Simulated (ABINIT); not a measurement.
# W (Tungsten): electron-phonon coupling, part 3 of 4

Wanted: the coupling constant λ of W (Tungsten) at ambient pressure.

ABINIT 10.8.3; DFT PBE, scalar-relativistic, plane waves, PseudoDojo norm-conserving pseudopotentials.

So far. Step 3 (Relaxation): The volume changes by +1.9 % in this run and stands +1.9 % from the first cell. Step 4 (Self-consistent run for the response): The cell stands at -0.23 GPa: the relaxation ran with a smoothed and higher cutoff, and the difference is a stress of the finite basis. The relaxed cell has a = 3.184 Å (conventional setting).

### Step 7. Dispersion

anaddb transforms the dynamical matrices to force constants and back along the path; points of the mesh come back as solved, but for the sum rule and, in polar crystals, the LO-TO term at Γ; the rest is interpolation.

Input file anaddb.abi:

```
ddb_filepath "all_DDB"
output_file "anaddb.abo"
outdata_prefix "anaddb"
ifcflag 1
ngqpt 4 4 4
nqshft 1
q1shft 0.0 0.0 0.0
asr 1
chneut 0
dipdip 0
dipquad 0
quadquad 0
enunit 0
eivec 0
nph1l 62
qph1l 
    0.0 0.0 0.0 1.0
    0.05 -0.05 0.05 1.0
    0.1 -0.1 0.1 1.0
    0.15 -0.15 0.15 1.0
    0.2 -0.2 0.2 1.0
    0.25 -0.25 0.25 1.0
    0.3 -0.3 0.3 1.0
    0.35 -0.35 0.35 1.0
    0.4 -0.4 0.4 1.0
    0.45 -0.45 0.45 1.0
    0.5 -0.5 0.5 1.0
    0.45 -0.45 0.5 1.0
    0.4 -0.4 0.5 1.0
    0.35 -0.35 0.5 1.0
    0.3 -0.3 0.5 1.0
    0.25 -0.25 0.5 1.0
    0.2 -0.2 0.5 1.0
    0.15 -0.15 0.5 1.0
    0.1 -0.1 0.5 1.0
    0.05 -0.05 0.5 1.0
    0.0 0.0 0.5 1.0
    0.0 0.0 0.45 1.0
    0.0 0.0 0.4 1.0
    0.0 0.0 0.35 1.0
    0.0 0.0 0.3 1.0
    0.0 0.0 0.25 1.0
    0.0 0.0 0.2 1.0
    0.0 0.0 0.15 1.0
    0.0 0.0 0.1 1.0
    0.0 0.0 0.05 1.0
    0.0 0.0 0.0 1.0
    0.025 0.025 0.025 1.0
    0.05 0.05 0.05 1.0
    0.075 0.075 0.075 1.0
    0.1 0.1 0.1 1.0
    0.125 0.125 0.125 1.0
    0.15 0.15 0.15 1.0
    0.175 0.175 0.175 1.0
    0.2 0.2 0.2 1.0
    0.225 0.225 0.225 1.0
    0.25 0.25 0.25 1.0
    0.275 0.175 0.275 1.0
    0.3 0.1 0.3 1.0
    0.325 0.025 0.325 1.0
    0.35 -0.05 0.35 1.0
    0.375 -0.125 0.375 1.0
    0.4 -0.2 0.4 1.0
    0.425 -0.275 0.425 1.0
    0.45 -0.35 0.45 1.0
    0.475 -0.425 0.475 1.0
    0.5 -0.5 0.5 1.0
    0.25 0.25 0.25 1.0
    0.225 0.225 0.275 1.0
    0.2 0.2 0.3 1.0
    0.175 0.175 0.325 1.0
    0.15 0.15 0.35 1.0
    0.125 0.125 0.375 1.0
    0.1 0.1 0.4 1.0
    0.075 0.075 0.425 1.0
    0.05 0.05 0.45 1.0
    0.025 0.025 0.475 1.0
    0.0 0.0 0.5 1.0
```

Input file mrgddb.in:

```
all_DDB
merged
8
dfpt_gammao_DDB
dfpt_qo_DS1_DDB
dfpt_qo_DS2_DDB
dfpt_qo_DS3_DDB
dfpt_qo_DS4_DDB
dfpt_qo_DS5_DDB
dfpt_qo_DS6_DDB
dfpt_qo_DS7_DDB
```

On the command line:

```console
> mrgddb < mrgddb.in > mrgddb.log
> OMP_NUM_THREADS=1 anaddb anaddb.abi > anaddb.log
```

Numbers of over 12 decimals in the logs are rounded to 6 here.

anaddb.abo, the main output file:

```text
[banners, grids, parts of the stress and lines that vanish by symmetry left out]
-outvars_anaddb: echo values of input variables ----------------------

 Flags :
[...]
Phonon wavevector (reduced coordinates) :  0.00000  0.00000  0.00000
 Phonon energies in Hartree :
[...]
Phonon frequencies in cm-1    :
-  0.000000E+00  0.000000E+00  0.000000E+00
[...]
Phonon wavevector (reduced coordinates) :  0.05000 -0.05000  0.05000
 Phonon energies in Hartree :
[...]
Phonon frequencies in cm-1    :
-  3.176758E+01  3.176758E+01  4.958657E+01
[...]
Phonon wavevector (reduced coordinates) :  0.10000 -0.10000  0.10000
 Phonon energies in Hartree :
[...]
Phonon frequencies in cm-1    :
-  6.159629E+01  6.159629E+01  9.599000E+01
[...]
Phonon wavevector (reduced coordinates) :  0.15000 -0.15000  0.15000
 Phonon energies in Hartree :
[...]
Phonon frequencies in cm-1    :
-  8.787564E+01  8.787564E+01  1.369647E+02
  Phonon wavevector (reduced coordinates) :  0.20000 -0.20000  0.20000
 Phonon energies in Hartree :
[...]
Phonon frequencies in cm-1    :
-  1.097469E+02  1.097469E+02  1.710063E+02
  Phonon wavevector (reduced coordinates) :  0.25000 -0.25000  0.25000
 Phonon energies in Hartree :
[...]
Phonon frequencies in cm-1    :
-  1.274412E+02  1.274412E+02  1.962479E+02
  Phonon wavevector (reduced coordinates) :  0.30000 -0.30000  0.30000
 Phonon energies in Hartree :
[...]
Phonon frequencies in cm-1    :
-  1.420993E+02  1.420993E+02  2.100334E+02
  Phonon wavevector (reduced coordinates) :  0.35000 -0.35000  0.35000
 Phonon energies in Hartree :
[...]
Phonon frequencies in cm-1    :
-  1.548481E+02  1.548481E+02  2.104010E+02
  Phonon wavevector (reduced coordinates) :  0.40000 -0.40000  0.40000
 Phonon energies in Hartree :
[...]
Phonon frequencies in cm-1    :
-  1.657027E+02  1.657027E+02  1.989985E+02
  Phonon wavevector (reduced coordinates) :  0.45000 -0.45000  0.45000
 Phonon energies in Hartree :
[...]
Phonon frequencies in cm-1    :
-  1.733582E+02  1.733582E+02  1.835406E+02
  Phonon wavevector (reduced coordinates) :  0.50000 -0.50000  0.50000
 Phonon energies in Hartree :
[...]
Phonon frequencies in cm-1    :
-  1.761560E+02  1.761560E+02  1.761560E+02
  Phonon wavevector (reduced coordinates) :  0.45000 -0.45000  0.50000
 Phonon energies in Hartree :
[...]
Phonon frequencies in cm-1    :
-  1.747441E+02  1.773895E+02  1.774508E+02
  Phonon wavevector (reduced coordinates) :  0.40000 -0.40000  0.50000
 Phonon energies in Hartree :
[...]
Phonon frequencies in cm-1    :
-  1.707506E+02  1.806165E+02  1.808844E+02
  Phonon wavevector (reduced coordinates) :  0.35000 -0.35000  0.50000
 Phonon energies in Hartree :
[...]
Phonon frequencies in cm-1    :
-  1.648083E+02  1.838730E+02  1.860898E+02
[...]
Phonon wavevector (reduced coordinates) :  0.17500  0.17500  0.32500
 Phonon energies in Hartree :
[...]
Phonon frequencies in cm-1    :
-  1.646922E+02  1.690944E+02  1.867751E+02
  Phonon wavevector (reduced coordinates) :  0.15000  0.15000  0.35000
 Phonon energies in Hartree :
[...]
Phonon frequencies in cm-1    :
-  1.614796E+02  1.644866E+02  1.922676E+02
  Phonon wavevector (reduced coordinates) :  0.12500  0.12500  0.37500
 Phonon energies in Hartree :
[...]
Phonon frequencies in cm-1    :
-  1.580474E+02  1.581390E+02  1.980742E+02
  Phonon wavevector (reduced coordinates) :  0.10000  0.10000  0.40000
 Phonon energies in Hartree :
[...]
Phonon frequencies in cm-1    :
-  1.500334E+02  1.548137E+02  2.037847E+02
  Phonon wavevector (reduced coordinates) :  0.07500  0.07500  0.42500
 Phonon energies in Hartree :
[...]
Phonon frequencies in cm-1    :
-  1.412312E+02  1.517510E+02  2.089161E+02
  Phonon wavevector (reduced coordinates) :  0.05000  0.05000  0.45000
 Phonon energies in Hartree :
[...]
Phonon frequencies in cm-1    :
-  1.329831E+02  1.492532E+02  2.129914E+02
  Phonon wavevector (reduced coordinates) :  0.02500  0.02500  0.47500
 Phonon energies in Hartree :
[...]
Phonon frequencies in cm-1    :
-  1.269899E+02  1.476120E+02  2.156124E+02
  Phonon wavevector (reduced coordinates) :  0.00000  0.00000  0.50000
 Phonon energies in Hartree :
[...]
Phonon frequencies in cm-1    :
-  1.247812E+02  1.470392E+02  2.165165E+02
-
```

Wall time 0.76 s (1 thread of Intel Xeon Platinum 8259CL at 2.50GHz (Skylake/Cascade Lake), shared host).

Numbers from this step:

```yaml
lowest_frequency_on_the_path: 0 cm⁻¹
```

Anaddb. The phonon branches at the labelled points (cm⁻¹):

```tsv
point	branch 1	branch 2	branch 3
Γ	0	0	0
halfway	127	127	196
H	176	176	176
halfway	150	183	199
N	125	147	216
halfway	98	99	159
Γ	0	0	0
halfway	128	128	166
P	174	174	174
halfway	168	186	186
H	176	176	176
jump to P	174	174	174
halfway	158	158	198
N	125	147	216
```

The phonon branches as a text plot (rows in cm⁻¹):

```
    212 |       **         *****                               **
    203 |         *      **                                   *
    194 |     **        *       *                            *
    185 |          *  ****                   **   ******    *
    176 |          ***    *                 *  ***    ******
    167 |    *    *   **                   *  ** *   *     ***
    158 |        *      *  *     *           *    ***        **
    149 |                *  ***           * *                 ***
    140 |   *   *         *    *
    131 |     **           *    * *        *                   **
    122 |                   *****        *
    113 |    *
    104 |                          *      *
     95 |  *                     *
     86 |   *                     *     *
     77 |                         *      *
     68 |                          **
     59 |  *                       *
     50 | *                             *
     41 |                           ** *
     32 | *
     23 |                            * *
     14 |
      5 |*                            *
         Γ           H       N        Γ         P        H|P    N
```

All branches are real along the path.

### Step 8. Sums over the zone

Sums over the zone need many more wavevectors than were solved, so the interpolation is sampled on a dense mesh.

Input file anaddb.abi:

```
ddb_filepath "all_DDB"
output_file "anaddb.abo"
outdata_prefix "anaddb"
ifcflag 1
ngqpt 4 4 4
nqshft 1
q1shft 0.0 0.0 0.0
asr 1
chneut 0
dipdip 0
dipquad 0
quadquad 0
prtdos 2
ng2qpt 20 20 20
dosdeltae 4.5563e-06
ntemper 11
temperinc 100.0
tempermin 0.0
```

On the command line:

```console
> OMP_NUM_THREADS=1 anaddb anaddb.abi > anaddb.log
```

anaddb.abo, the main output file:

```text
[banners, grids, parts of the stress and lines that vanish by symmetry left out]
-outvars_anaddb: echo values of input variables ----------------------

 Flags :
     ifcflag         1
 Miscellaneous information :
         asr         1
      chneut         0
 Interatomic Force Constants Inputs :
      dipdip         0
     dipquad         0
    quadquad         0
      ifcana         0
      ifcout         0
 Description of grid 1 :
        brav         1
       ngqpt         4         4         4
      nqshft         1
      q1shft
                     0.00000000E+00  0.00000000E+00  0.00000000E+00
 Phonon DOS information :
   dosdeltae  4.55630000E-06
    dossmear  4.55633525E-06
 Description of grid 2 (Fourier interp. or BZ sampling):
      ng2qpt        20        20        20
      ngrids         4
      q2shft         0.00000000E+00  0.00000000E+00  0.00000000E+00

================================================================================

 read the DDB information and perform some checks

  ==== Info on the Cryst% object ====
 Real(R)+Recip(G) space primitive vectors, cartesian coordinates (Bohr,Bohr^-1):
 R(1)= -3.0086636  3.0086636  3.0086636  G(1)=  0.0000000  0.1661867  0.1661867
 R(2)=  3.0086636 -3.0086636  3.0086636  G(2)=  0.1661867  0.0000000  0.1661867
 R(3)=  3.0086636  3.0086636 -3.0086636  G(3)=  0.1661867  0.1661867  0.0000000
 Unit cell volume ucvol=  1.0893838E+02 bohr^3
 Angles (23,13,12)=  1.09471221E+02  1.09471221E+02  1.09471221E+02 degrees
 Time-reversal symmetry is present
 Reduced atomic positions [iatom, xred, symbol]:
    1)    0.0000000  0.0000000  0.0000000   W

 DDB file with 8 blocks has been read.

================================================================================

 Calculation of the interatomic forces

       Homogeneous q point set in the B.Z.
 Grid q points  :       64
  1)   0.00000000E+00  0.00000000E+00  0.00000000E+00
  2)   2.50000000E-01  0.00000000E+00  0.00000000E+00
  3)   5.00000000E-01  0.00000000E+00  0.00000000E+00
  4)  -2.50000000E-01  0.00000000E+00  0.00000000E+00
  5)   0.00000000E+00  2.50000000E-01  0.00000000E+00
  6)   2.50000000E-01  2.50000000E-01  0.00000000E+00
  7)   5.00000000E-01  2.50000000E-01  0.00000000E+00
  8)  -2.50000000E-01  2.50000000E-01  0.00000000E+00
  9)   0.00000000E+00  5.00000000E-01  0.00000000E+00
 10)   2.50000000E-01  5.00000000E-01  0.00000000E+00
 11)   5.00000000E-01  5.00000000E-01  0.00000000E+00
 12)  -2.50000000E-01  5.00000000E-01  0.00000000E+00
 13)   0.00000000E+00 -2.50000000E-01  0.00000000E+00
 14)   2.50000000E-01 -2.50000000E-01  0.00000000E+00
[...]
58)   2.50000000E-01  5.00000000E-01 -2.50000000E-01
 59)   5.00000000E-01  5.00000000E-01 -2.50000000E-01
 60)  -2.50000000E-01  5.00000000E-01 -2.50000000E-01
 61)   0.00000000E+00 -2.50000000E-01 -2.50000000E-01
 62)   2.50000000E-01 -2.50000000E-01 -2.50000000E-01
 63)   5.00000000E-01 -2.50000000E-01 -2.50000000E-01
 64)  -2.50000000E-01 -2.50000000E-01 -2.50000000E-01

 The interatomic forces have been obtained

================================================================================

 Calculation of phonon density of states

 Average speed of sound partial sums:     0.1520372836E-02 (at units)
-                                   =           3.3261 [km/s]

 Debye frequency from partial sums:     0.1240814316E-02 (Ha)
-                                 =     0.8164166002E+01 (THz)
-Debye temperature from partial sums:     0.3918181713E+03 (K)

 Average speed of sound:     0.1633269269E-02 (at units)
-                      =           3.5731 [km/s]

 Debye frequency from DOS:     0.1332951920E-02 (Ha)
-                        =     0.8770402313E+01 (THz)
-Debye temperature from DOS:     0.4209129255E+03 (K)

-
```

Wall time 0.93 s (1 thread).

Numbers from this step:

```yaml
share_of_modes_beyond_3i_cm_minus1_on_the_dense_interpolated_mesh: 0
zero_point_energy_per_atom: 29.12 meV
heat_capacity_at_300_k: 23.75 J/(mol atoms K)
vibrational_entropy_at_300_k: 33.44 J/(mol atoms K)
```

Tetrahedra. Table of phonon density of states by wavenumber; read off at these points:

```tsv
wavenumber (cm⁻¹)	phonon density of states (1/cm⁻¹/cell)
0.0	0
5.0	1.0e-5
10.0	2.0e-5
15.0	5.0e-5
20.0	1.0e-4
25.0	2.5e-4
30.0	3.8e-4
35.0	5.3e-4
40.0	7.6e-4
45.0	9.6e-4
50.0	0.00122
55.0	0.00151
60.0	0.00184
65.0	0.00221
70.0	0.00265
75.0	0.00313
80.0	0.0037
85.0	0.00431
90.0	0.00506
95.0	0.00598
100.0	0.00694
105.0	0.00828
110.0	0.0098
115.0	0.0118
120.0	0.0148
125.0	0.0208
130.0	0.0247
135.0	0.0266
140.0	0.0290
145.0	0.0325
150.0	0.0376
155.0	0.0394
158.0	0.0410
160.0	0.0385
165.0	0.0319
170.0	0.0291
175.0	0.0258
180.0	0.0225
185.0	0.0179
190.0	0.0234
195.0	0.0294
200.0	0.0329
204.0	0.0358
205.0	0.0352
210.0	0.0145
215.0	0.00395
220.0	0
```

Harmonic thermodynamic functions per atom, summed over the density of states scaled to three modes an atom; melting is ignored. Thermodynamic functions:

```tsv
T (K)	F_vib (meV/atom)	S (J/mol-atom/K)	C_V (J/mol-atom/K)
0	29.12	0	0
50	28.85	2.234	6.381
100	25.69	10.24	16.56
200	7.43	24.06	22.38
300	-22.65	33.44	23.75
400	-61.05	40.36	24.27
500	-105.8	45.8	24.51
600	-155.7	50.28	24.64
700	-209.8	54.09	24.72
800	-267.6	57.39	24.77
900	-328.6	60.31	24.81
1000	-392.5	62.92	24.83
```

At 300 K the heat capacity has reached 95 % of the Dulong-Petit value.

### Step 9. Levels on a dense mesh

The coupling is a sum over pairs of states at the Fermi level and needs a much denser mesh than the density does.

Input file nscf.abi:

```
# bands on a dense mesh
iscf -2
getden_filepath "gso_DEN"
tolwfr 1.0d-16
nbdbuf 2
prtwf 1

# basis, mesh and filling
ecut 31.0
ngkpt 36 36 36
nshiftk 1
shiftk 0.0 0.0 0.0
istwfk *1
occopt 7
tsmear 0.01
nband 13
nstep 100
diemac 1000000.0
prtebands 0
prtgsr 0

# cell and atoms
acell 3*1.0 Angstrom
rprim 
    -1.592116235 1.592116235 1.592116235
    1.592116235 -1.592116235 1.592116235
    1.592116235 1.592116235 -1.592116235
ntypat 1
znucl 74
natom 1
typat 1
xred 
    0.0 0.0 0.0
pp_dirpath "./pseudo"
pseudos "W.upf"
```

On the command line:

```console
> OMP_NUM_THREADS=1 mpirun -n 4 abinit nscf.abi > nscf.log
```

nscf.abo, the main output file:

```text
[banners, grids, parts of the stress and lines that vanish by symmetry left out]
- input  file    -> nscf.abi
- output file    -> nscf.abo
- root for input  files -> nscfi
[...]
Symmetries : space group Im -3 m (#229); Bravais cI (body-center cubic)
[...]
mpw =         935          nfft =       27000          nkpt =        1240
[...]
== DATASET  1 ==================================================================
[...]
cutoff_energies: {ecut:  31.0, pawecutdg:  -1.0, }
[...]
-outvars: echo values of variables after computation
            acell      1.8897261259E+00  1.8897261259E+00  1.8897261259E+00 Bohr
================================================================================
```

Wall time 2.5 min (4 MPI ranks).

[end of part 3 of 4]

[Host names and launcher messages were left out of these logs when they were recorded.]

[Logs are printed without paths, hosts, clocks, repeated set-up lines and the standing remarks that a program may print on its own settings, such as how far it seeks lower states.]

[Hosts, paths, dates, database ids (printed as entryN), source tags and the programs' standing remarks are cut or masked in the printed files.]
